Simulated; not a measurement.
Entries from a set of simulations; values are calculated unless marked as measured.

```xyz
20
Lattice="3.054 0.000 0.000 -3.054 3.054 0.000 0.000 0.000 32.434" Properties=species:S:1:pos:R:3 subject="The (100) face of rock-salt TiC (20-atom slab): surface electronic structure" method="DFT, PBEsol, plane-wave PAW, scalar-relativistic; PAW set soft_1" program="unnamed code" settings_of_one_run="cutoff 420 eV, 18×18×1 k-mesh, Fermi-Dirac occupations, smearing width 0.05 eV, photon energies (21.2, 150, 1486.7, 5950, 8047.8) eV, gaussian fwhm 0.3 eV, lorentzian fwhm at zero 0.2 eV, lorentzian slope 0.08 eV per eV, sample temperature 300 K, light linear, emission gaussian fwhm 0.3 eV, DOS method Gaussian, spectral half width 0.05 eV, supercell matrix ([1, 0, 0], [0, 1, 0], [0, 0, 1]), paw, PAW set soft 1" cost="2 runs, 3 min in all on 4 threads of Arm Neoverse V2, shared host (the runs of this entry)" notes="The program’s warnings: xc potential rough in thin density." work_function="4.59 eV" ti_3d_centre_of_the_filled_part_above_minus_10_ev_from_the_plotted_curve_middle="-3.30 eV" ti_3d_centre_of_the_filled_part_above_minus_10_ev_from_the_plotted_curve_layer_3="-3.32 eV" ti_3d_centre_of_the_filled_part_above_minus_10_ev_from_the_plotted_curve_layer_1="-2.73 eV"
C     1.527    1.527   25.910
Ti    0.000    3.054   25.800
C     0.000    3.054   23.745
Ti    1.527    1.527   23.717
C     1.527    1.527   21.605
Ti    0.000    3.054   21.588
C     0.000    3.054   19.456
Ti    1.527    1.527   19.456
C     1.527    1.527   17.296
Ti    0.000    3.054   17.296
C     0.000    3.054   15.137
Ti    1.527    1.527   15.137
C     1.527    1.527   12.978
Ti    0.000    3.054   12.978
C     0.000    3.054   10.829
Ti    1.527    1.527   10.845
Ti    0.000    3.054    8.717
C     1.527    1.527    8.689
C     0.000    3.054    6.524
Ti    1.527    1.527    6.633
```

[Logs are printed without paths, hosts, clocks, repeated set-up lines and the standing remarks that a program may print on its own settings, such as how far it seeks lower states.]

[Hosts, paths, dates, database ids (printed as entryN), source tags and the programs' standing remarks are cut or masked in the printed files.]

[Maps of the electrostatic potential energy from the program leave out the sawtooth potential of an applied field or a dipole correction, so their vacuum need not be flat; work functions include it.]
